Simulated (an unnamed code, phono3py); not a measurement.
# CaO (Lime, Fm-3m): solver, mesh and scattering choices in phono3py

The second- and third-order constants of CaO (Lime) come from an earlier supercell run; what does phono3py make of them?

Experimental results on record:
- thermal conductivity 27 W/m/K near room temperature (given in “Combining the AFLOW GIBBS and Elastic Libraries to efficiently and robustly screen thermo-mechanical properties of solids”, 2017, arXiv:1611.05714)
- thermal conductivity 27 W/m/K near room temperature (given in “Predicting the lattice thermal conductivity of solids by solving the Boltzmann transport equation: AFLOW - AAPL an automated, accurate and efficient framework”, 2017, arXiv:1611.05481)

Calculated with the unnamed code and phono3py 4.10.0; DFT r2SCAN, scalar-relativistic, plane waves, PAW; PAW set soft_1, in the first sound run; inputs show where later runs differ.

**1. The starting structure**

The structure is cubic, space group Fm-3m (No. 225). The conventional cell has a = 4.795 Å, b = 4.795 Å, c = 4.795 Å, α = 90.00°, β = 90.00°, γ = 90.00°. Nearest to Ca lie 6 O at 2.40 Å. Nearest to O lie 6 Ca at 2.40 Å. Farther neighbours and most contacts between anions are not listed.

Structure file:

```cif
data_structure
_symmetry_space_group_name_H-M 'P 1'
_symmetry_Int_Tables_number 1
_cell_length_a 3.3909
_cell_length_b 3.3909
_cell_length_c 3.3909
_cell_angle_alpha 60.000
_cell_angle_beta 60.000
_cell_angle_gamma 60.000
_cell_volume 27.57
loop_
_atom_site_label
_atom_site_type_symbol
_atom_site_fract_x
_atom_site_fract_y
_atom_site_fract_z
_atom_site_occupancy
Ca1 Ca 0.00000 0.00000 0.00000 1
O2 O 0.50000 0.50000 0.50000 1
```

**2. Where the constants come from**

The input, input.yaml:

```yaml
crystal:
  lattice:
    - [0.0, 2.3977190601, 2.3977190601]
    - [2.3977190601, 0.0, 2.3977190601]
    - [2.3977190601, 2.3977190601, 0.0]
  atoms:
    - { symbol: Ca, position: [0.0, 0.0, 0.0] }
    - { symbol: O, position: [0.5, 0.5, 0.5] }
kpoints:
  mp_grid: { grid: [12, 12, 12] }
hamiltonian:
  xc: r2scan
  pseudopotentials: { kind: paw, paw: { folder: soft_1 } }
scf:
  occupations: { method: fixed }
  lower_state_search: "off"
output:
  eigenvalues: true
phonons:
  method: fd
  dielectric: true
  qmesh: [6, 6, 6]
  temperatures: { t_max: 1000, t_step: 50 }
  qpath:
    path:
      - [[0.0, 0.0, 0.0], [0.5, 0.0, 0.5], [0.5, 0.25, 0.75], [0.375, 0.375, 0.75], [0.0, 0.0, 0.0], [0.5, 0.5, 0.5], [0.625, 0.25, 0.625], [0.5, 0.25, 0.75], [0.5, 0.5, 0.5], [0.375, 0.375, 0.75]]
      - [[0.625, 0.25, 0.625], [0.5, 0.0, 0.5]]
    npoints: 10
  third_order: { supercell: [3, 3, 3], pair_cutoff: 4.303 }
  lattice_thermal_conductivity:
    qmesh: [23, 23, 23]
    temperatures: [100.0, 150.0, 200.0, 300.0, 400.0, 500.0, 600.0, 800.0]
    isotope_mass_variance:
      - { species: Ca, variance: 0.0002976 }
      - { species: O, variance: 3.359e-05 }
    solution: relaxation_time
```

Launch:

```sh
dft run input.yaml --threads 18 --pin off --max-ram 92160MiB --backend cuda --events-out ev --progress --plain --runs-dir out --max-vram 78GiB
```

Elapsed: 14 min, on 1 × NVIDIA GB200 with 18 threads of Arm Neoverse V2, shared host; peak memory 3.6 GiB; 64 min of CPU time.

This step gave:

| Property | Result |
| --- | --- |
| highest frequency | 565.1 cm⁻¹ |
| κ at 300 K (relaxation time) | 30.11 W/m/K |
| dipole term | run |
| third-order blocks | 686 |

**3. Relaxation-time solution**

The base run: each mode relaxes on its own with natural isotopes, and rates are split into normal and umklapp parts.

This step: DFT r2SCAN, scalar-relativistic, plane waves, PAW; PAW set soft_1; phono3py on the unnamed code's force constants (phono3py 4.10.0).

The input, phono3py.yaml:

```yaml
phono3py:
  version: "4.10.0"
  frequency_unit_conversion_factor: 15.633302
  symmetry_tolerance: 1.00000e-05

physical_unit:
  atomic_mass: "AMU"
  length: "angstrom"

space_group:
  type: "Fm-3m"
  number: 225
  Hall_symbol: "-F 4 2 3"

primitive_matrix:
- [  1.000000000000000,  0.000000000000000,  0.000000000000000 ]
- [  0.000000000000000,  1.000000000000000,  0.000000000000000 ]
- [  0.000000000000000,  0.000000000000000,  1.000000000000000 ]

supercell_matrix:
- [   3,   0,   0 ]
- [   0,   3,   0 ]
- [   0,   0,   3 ]

# [primitive_cell block left out]
unit_cell:
  lattice:
  - [     0.000000000000000,     2.397719060100000,     2.397719060100000 ] # a
  - [     2.397719060100000,     0.000000000000000,     2.397719060100000 ] # b
  - [     2.397719060100000,     2.397719060100000,     0.000000000000000 ] # c
  points:
  - symbol: Ca # 1
    coordinates: [  0.000000000000000,  0.000000000000000,  0.000000000000000 ]
    mass: 40.078000
    reduced_to: 1
  - symbol: O # 2
    coordinates: [  0.500000000000000,  0.500000000000000,  0.500000000000000 ]
    mass: 15.999000
    reduced_to: 2

# [supercell block left out]
phonon_supercell_matrix:
- [   6,   0,   0 ]
- [   0,   6,   0 ]
- [   0,   0,   6 ]

# [phonon_primitive_cell block left out]
# [phonon_supercell block left out]
nac:
  born_effective_charge:
  - # 1 (Ca)
    - [  2.326511265055114,  0.000000000000000,  0.000000000000000 ]
    - [  0.000000000000000,  2.326511265055115,  0.000000000000000 ]
    - [  0.000000000000000,  0.000000000000000,  2.326511265055115 ]
  - # 2 (O)
    - [ -2.326511265055114,  0.000000000000000,  0.000000000000000 ]
    - [  0.000000000000000, -2.326511265055115,  0.000000000000000 ]
    - [  0.000000000000000,  0.000000000000000, -2.326511265055115 ]
  dielectric_constant:
    - [  3.522235130276932,  0.000000000000000,  0.000000000000000 ]
    - [  0.000000000000000,  3.522235130276933,  0.000000000000000 ]
    - [  0.000000000000000,  0.000000000000000,  3.522235130276933 ]
  unit_conversion_factor: 14.399645
```

Launch:

```sh
phono3py phono3py.yaml --mesh 23 23 23 --br --isotope --nu --ts 100 150 200 300 400 500 600 800
```

Log:

```text
Rust backend (phonors) using rayon (8 threads).
Running in phono3py.load mode.
Spglib version 2.8.0
----------------------------- General settings -----------------------------
Run mode: conductivity-RTA
HDF5 data compression filter: gzip
Crystal structure was read from "phono3py.yaml".
Supercell (dim): [3 3 3]
Phonon supercell (dim-fc2): [6 6 6]
Primitive matrix:
  [1. 0. 0.]
  [0. 1. 0.]
  [0. 0. 1.]
Spacegroup: Fm-3m (225)
Use -v option to watch primitive cell, unit cell, and supercell structures.
NAC parameters were read from "phono3py.yaml".
fc3 was read from "fc3.hdf5".
fc2 was read from "fc2.hdf5".
----------------------------- Force constants ------------------------------
Max drift of fc3: 0.00000300 (yyy) 0.00000300 (yyy) 0.00000300 (yyy)
Max drift of fc2: -0.00000800 (yy) -0.00000800 (yy)
--------------------------- Calculation settings ---------------------------
Non-analytical term correction (NAC): True
NAC unit conversion factor:  14.39964
BZ integration: Tetrahedron-method
Temperature:  100.0  150.0  200.0  300.0  400.0 ... 800.0
Cutoff frequency: 0.01
Mesh sampling: [ 23 23 23 ]
Generating grid system ... [ 23 23 23 ]
fc3-r2q-transformation over three atoms: True
--------------------------- Phonon calculations ----------------------------
Use NAC by Gonze et al. (no real space sum in current implementation)
  PRB 50, 13035(R) (1994), PRB 55, 10355 (1997)
  G-cutoff distance: 1.37, Number of G-points: 307, Lambda: 0.27
Running harmonic phonon calculations...
-------------------- Lattice thermal conductivity (RTA) --------------------
Running heat capacity calculations...
Running velocity calculations...
Running isotope scattering calculations with tetrahedron method...
======================= Grid point 0 (1/364) =======================
q-point: ( 0.00  0.00  0.00)
Boundary mean free path (millimeter): 1000.000
Mass variance parameters: 2.98e-04 3.36e-05
Number of triplets: 364
Frequency     group velocity (x, y, z)     |gv|
  -0.004   (   0.000    0.000    0.000)    0.000
  -0.004   (   0.000    0.000    0.000)    0.000
  -0.004   (   0.000    0.000    0.000)    0.000
   8.516   (   0.000    0.000    0.000)    0.000
   8.516   (   0.000    0.000    0.000)    0.000
   8.516   (   0.000    0.000    0.000)    0.000
======================= Grid point 1 (2/364) =======================
q-point: ( 0.04  0.00  0.00)
Boundary mean free path (millimeter): 1000.000
Mass variance parameters: 2.98e-04 3.36e-05
Number of triplets: 1156
Frequency     group velocity (x, y, z)     |gv|
   0.777   ( -28.359   28.359   28.359)   49.120
   0.777   ( -28.359   28.359   28.359)   49.120
   1.281   ( -46.920   46.920   46.920)   81.267
   8.532   (  -1.174    1.174    1.174)    2.034
   8.532   (  -1.174    1.174    1.174)    2.034
  16.947   (   1.901   -1.901   -1.901)    3.292
[361 grid points left out]
======================= Grid point 2943 (364/364) =======================
q-point: (-0.26  0.48  0.22)
Boundary mean free path (millimeter): 1000.000
Mass variance parameters: 2.98e-04 3.36e-05
Number of triplets: 3180
Frequency     group velocity (x, y, z)     |gv|
   7.193   (  17.187    4.088    0.000)   17.667
   8.057   ( -17.367   17.949   -0.000)   24.976
   8.135   (   2.051  -18.401    0.000)   18.515
  10.372   (  18.451   17.183    0.000)   25.213
  10.653   (   1.933  -20.481    0.000)   20.572
  11.078   ( -23.643    6.177   -0.000)   24.436
=================== End of collection of collisions ===================
----------- Thermal conductivity (W/m-k) with tetrahedron method -----------
#  T(K)        xx         yy         zz         yz         xz         xy
  100.0     117.442    117.442    117.442     -0.000      0.000      0.000
  150.0      64.850     64.850     64.850     -0.000      0.000      0.000
  200.0      46.174     46.174     46.174     -0.000      0.000      0.000
  300.0      29.990     29.990     29.990     -0.000      0.000      0.000
  400.0      22.404     22.404     22.404     -0.000      0.000      0.000
  500.0      17.929     17.929     17.929     -0.000      0.000      0.000
  600.0      14.961     14.961     14.961     -0.000      0.000      0.000
  800.0      11.252     11.252     11.252     -0.000      0.000      0.000

Thermal conductivity related properties were written into
"kappa-m232323.hdf5".
Summary of calculation was written in "phono3py.yaml".
```

The job ended after 77 s (8 threads; peak memory 0.14 GiB).

This step gave:

| Item | Value |
| --- | --- |
| κ at 300 K | 29.99 W/m/K |
| κ xx, yy, zz at 300 K | 29.99, 29.99, 29.99 W/m/K |
| normal share of three-phonon scattering at 300 K | 0.597 |

W/m/K. Kappa, by row:

| T (K) | xx | yy | zz | yz | xz | xy |
| --- | --- | --- | --- | --- | --- | --- |
| 100 | 117.4 | 117.4 | 117.4 | 0 | 0 | 0 |
| 150 | 64.85 | 64.85 | 64.85 | 0 | 0 | 0 |
| 200 | 46.17 | 46.17 | 46.17 | 0 | 0 | 0 |
| 300 | 29.99 | 29.99 | 29.99 | 0 | 0 | 0 |
| 400 | 22.4 | 22.4 | 22.4 | 0 | 0 | 0 |
| 500 | 17.93 | 17.93 | 17.93 | 0 | 0 | 0 |
| 600 | 14.96 | 14.96 | 14.96 | 0 | 0 | 0 |
| 800 | 11.25 | 11.25 | 11.25 | 0 | 0 | 0 |

Table of lattice thermal conductivity, xx by temperature:

| temperature (K) | lattice thermal conductivity, xx (W/m/K) |
| --- | --- |
| 100 | 117 |
| 150 | 64.8 |
| 200 | 46.2 |
| 300 | 30.0 |
| 400 | 22.4 |
| 500 | 17.9 |
| 600 | 15.0 |
| 800 | 11.2 |

Table of mean scattering rate at 300 K by frequency:

| frequency (THz) | normal (1/ps) | umklapp (1/ps) |
| --- | --- | --- |
| 0.35 | - | - |
| 1.06 | 0.0131 | 0.00157 |
| 1.77 | 0.0269 | 0.00986 |
| 2.47 | 0.0844 | 0.0279 |
| 3.18 | 0.164 | 0.0607 |
| 3.89 | 0.226 | 0.0986 |
| 4.59 | 0.206 | 0.109 |
| 5.30 | 0.212 | 0.15 |
| 6.01 | 0.152 | 0.135 |
| 6.72 | 0.117 | 0.112 |
| 7.42 | 0.117 | 0.122 |
| 8.13 | 0.131 | 0.111 |
| 8.84 | 0.371 | 0.162 |
| 9.54 | 0.288 | 0.189 |
| 10.25 | 0.237 | 0.194 |
| 10.96 | 0.163 | 0.211 |
| 11.66 | 0.227 | 0.37 |
| 12.37 | 0.403 | 0.665 |
| 13.08 | 0.86 | 0.853 |
| 13.78 | 1.92 | 1.29 |
| 14.49 | 3.72 | 2.6 |
| 15.20 | 3.84 | 2.93 |
| 15.90 | 2.27 | 1.71 |
| 16.61 | 1.4 | 0.636 |

The base value at 300 K is 30.0 W/(m K).

The lattice thermal conductivity, xx is 30.0 W/m/K at 300 K, going as T^-1.0 above 200 K.

**4. Two programs, one set of constants**

This step: DFT r2SCAN, scalar-relativistic, plane waves, PAW; PAW set soft_1 (unnamed code).

The unnamed code's figure includes its coherence part. Comparison, by row:

| T (K) | unnamed-code RTA (W/m/K) | phono3py RTA (W/m/K) | difference (%) |
| --- | --- | --- | --- |
| 100 | 117.5 | 117.4 | -0.09 |
| 150 | 64.9 | 64.85 | -0.08 |
| 200 | 46.25 | 46.17 | -0.17 |
| 300 | 30.11 | 29.99 | -0.4 |
| 400 | 22.56 | 22.4 | -0.71 |
| 500 | 18.1 | 17.93 | -0.94 |
| 600 | 15.16 | 14.96 | -1.32 |
| 800 | 11.48 | 11.25 | -2 |

**5. Without isotopes, third order supercell 3×3×3, supercell 6×6×6**

Leaving out the isotope term shows how much the natural mass disorder scatters.

This step: DFT r2SCAN, scalar-relativistic, plane waves, PAW; PAW set soft_1; phono3py on the unnamed code's force constants (phono3py 4.10.0).

phono3py.yaml is that of step 3.

Launch:

```sh
phono3py phono3py.yaml --mesh 23 23 23 --br --ts 100 150 200 300 400 500 600 800
```

Log:

```text
[banner, memory and clock lines left out]
Rust backend (phonors) using rayon (8 threads).
Running in phono3py.load mode.
Spglib version 2.8.0
----------------------------- General settings -----------------------------
Run mode: conductivity-RTA
HDF5 data compression filter: gzip
Crystal structure was read from "phono3py.yaml".
Supercell (dim): [3 3 3]
Phonon supercell (dim-fc2): [6 6 6]
Primitive matrix:
  [1. 0. 0.]
  [0. 1. 0.]
  [0. 0. 1.]
Spacegroup: Fm-3m (225)
Use -v option to watch primitive cell, unit cell, and supercell structures.
NAC parameters were read from "phono3py.yaml".
fc3 was read from "fc3.hdf5".
fc2 was read from "fc2.hdf5".
----------------------------- Force constants ------------------------------
Max drift of fc3: 0.00000300 (yyy) 0.00000300 (yyy) 0.00000300 (yyy)
Max drift of fc2: -0.00000800 (yy) -0.00000800 (yy)
--------------------------- Calculation settings ---------------------------
Non-analytical term correction (NAC): True
NAC unit conversion factor:  14.39964
BZ integration: Tetrahedron-method
Temperature:  100.0  150.0  200.0  300.0  400.0 ... 800.0
Cutoff frequency: 0.01
Mesh sampling: [ 23 23 23 ]
Generating grid system ... [ 23 23 23 ]
fc3-r2q-transformation over three atoms: True
--------------------------- Phonon calculations ----------------------------
  PRB 50, 13035(R) (1994), PRB 55, 10355 (1997)
  G-cutoff distance: 1.37, Number of G-points: 307, Lambda: 0.27
Running harmonic phonon calculations...
-------------------- Lattice thermal conductivity (RTA) --------------------
Running heat capacity calculations...
Running velocity calculations...
======================= Grid point 0 (1/364) =======================
q-point: ( 0.00  0.00  0.00)
Boundary mean free path (millimeter): 1000.000
Number of triplets: 364
Frequency     group velocity (x, y, z)     |gv|
  -0.004   (   0.000    0.000    0.000)    0.000
  -0.004   (   0.000    0.000    0.000)    0.000
  -0.004   (   0.000    0.000    0.000)    0.000
   8.516   (   0.000    0.000    0.000)    0.000
   8.516   (   0.000    0.000    0.000)    0.000
   8.516   (   0.000    0.000    0.000)    0.000
======================= Grid point 1 (2/364) =======================
q-point: ( 0.04  0.00  0.00)
Boundary mean free path (millimeter): 1000.000
Number of triplets: 1156
Frequency     group velocity (x, y, z)     |gv|
   0.777   ( -28.359   28.359   28.359)   49.120
   0.777   ( -28.359   28.359   28.359)   49.120
   1.281   ( -46.920   46.920   46.920)   81.267
   8.532   (  -1.174    1.174    1.174)    2.034
   8.532   (  -1.174    1.174    1.174)    2.034
  16.947   (   1.901   -1.901   -1.901)    3.292
[361 grid points left out]
======================= Grid point 2943 (364/364) =======================
q-point: (-0.26  0.48  0.22)
Boundary mean free path (millimeter): 1000.000
Number of triplets: 3180
Frequency     group velocity (x, y, z)     |gv|
   7.193   (  17.187    4.088    0.000)   17.667
   8.057   ( -17.367   17.949   -0.000)   24.976
   8.135   (   2.051  -18.401    0.000)   18.515
  10.372   (  18.451   17.183    0.000)   25.213
  10.653   (   1.933  -20.481    0.000)   20.572
  11.078   ( -23.643    6.177   -0.000)   24.436
=================== End of collection of collisions ===================
----------- Thermal conductivity (W/m-k) with tetrahedron method -----------
#  T(K)        xx         yy         zz         yz         xz         xy
  100.0     140.174    140.174    140.174     -0.000      0.000      0.000
  150.0      73.246     73.246     73.246     -0.000      0.000      0.000
  200.0      50.476     50.476     50.476     -0.000      0.000      0.000
  300.0      31.777     31.777     31.777     -0.000      0.000      0.000
  400.0      23.392     23.392     23.392     -0.000      0.000      0.000
  500.0      18.559     18.559     18.559     -0.000      0.000      0.000
  600.0      15.398     15.398     15.398     -0.000      0.000      0.000
  800.0      11.499     11.499     11.499     -0.000      0.000      0.000

Thermal conductivity related properties were written into
"kappa-m232323.hdf5".
Summary of calculation was written in "phono3py.yaml".
```

Run time: 66 s. Hardware: 8 threads; peak memory 0.14 GiB; 8.1 min of CPU time.

This step gave:

- κ at 300 K: 31.78 W/m/K
- κ xx, yy, zz at 300 K: 31.78, 31.78, 31.78 W/m/K

W/m/K. Kappa, by row:

| T (K) | xx | yy | zz | yz | xz | xy |
| --- | --- | --- | --- | --- | --- | --- |
| 100 | 140.2 | 140.2 | 140.2 | 0 | 0 | 0 |
| 150 | 73.25 | 73.25 | 73.25 | 0 | 0 | 0 |
| 200 | 50.48 | 50.48 | 50.48 | 0 | 0 | 0 |
| 300 | 31.78 | 31.78 | 31.78 | 0 | 0 | 0 |
| 400 | 23.39 | 23.39 | 23.39 | 0 | 0 | 0 |
| 500 | 18.56 | 18.56 | 18.56 | 0 | 0 | 0 |
| 600 | 15.4 | 15.4 | 15.4 | 0 | 0 | 0 |
| 800 | 11.5 | 11.5 | 11.5 | 0 | 0 | 0 |

κ at 300 K goes from 30.0 in the base run to 31.8 W/(m K).

(Continued in part 2 of 5.)

[Logs are printed without paths, hosts, clocks, repeated set-up lines and the standing remarks that a program may print on its own settings, such as how far it seeks lower states.]

[Hosts, paths, dates, database ids (printed as entryN), source tags and the programs' standing remarks are cut or masked in the printed files.]

[A step with changed settings may run another functional than the one named; its input shows which.]
